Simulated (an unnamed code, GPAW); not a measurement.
Ga2TeS sheet (P3m1):

```xyz
4
Lattice="3.9503 0.0000 0.0000 -1.9752 3.4211 0.0000 0.0000 0.0000 20.7132" Properties=species:S:1:pos:R:3 pbc="T T T"
Te    3.9503    0.0000    7.9463
Ga    1.9752    1.1404   11.8158
Ga    1.9752    1.1404    9.3172
S     3.9503    0.0000   12.7669
```

Task: How large are the leading components of χ(2) far below the gap, by density functional theory with PBE and RPBE, without spin-orbit coupling?

Result: By program:

| component | GPAW, RPBE, without local fields, mesh 18×18×1 (nm·pm/V) | unnamed code, PBE, with local fields (nm·pm/V) |
| --- | --- | --- |
| xxy | 118.0 | 93.7 |
| xxz | 39.0 | 2.2 |
| yyy | - | 93.7 |
| yyz | - | 2.2 |
| zxx | 116.3 | - |
| zzz | 62.0 | - |

Sizes are given without sign; a dash marks a component that a run didn't give. The space group P3m1 has no centre of inversion. Far below the gap xxz and zxx should agree (Kleinman symmetry); where they don't, the sum isn't converged. The columns differ in physics, since local fields as a rule lower χ(2), and sums over mesh points converge slowly, so differences of tens of per cent are common.

Note: cells built here by substitution need not match a known phase.

Measured cost of this study's runs, whether or not they are used above (Ga2TeS, 4 atoms), on shared hosts:

| program | run | level | k-mesh | cutoff | hardware | wall time |
| --- | --- | --- | --- | --- | --- | --- |
| unnamed code | cell relaxation | RPBE | 7×7×1 | 420 eV | 1 thread of Arm Neoverse V2 | 48 s |
| unnamed code | cell relaxation | PBE | 8×8×1 | 420 eV | 4 threads of AMD EPYC 9R45 (Zen 5) | 5.4 s |
| unnamed code | SCF and bands | PBE | 8×8×1 | 420 eV | 4 threads of AMD EPYC 9R45 (Zen 5) | 3.8 s |
| unnamed code | dielectric response | PBE | 8×8×1 | 420 eV | 4 threads of AMD EPYC 9R45 (Zen 5) | 7.9 min |

Each time is that of one step. Some steps read the files of earlier runs, which need not all be listed here.

[Logs are printed without paths, hosts, clocks, repeated set-up lines and the standing remarks that a program may print on its own settings, such as how far it seeks lower states.]
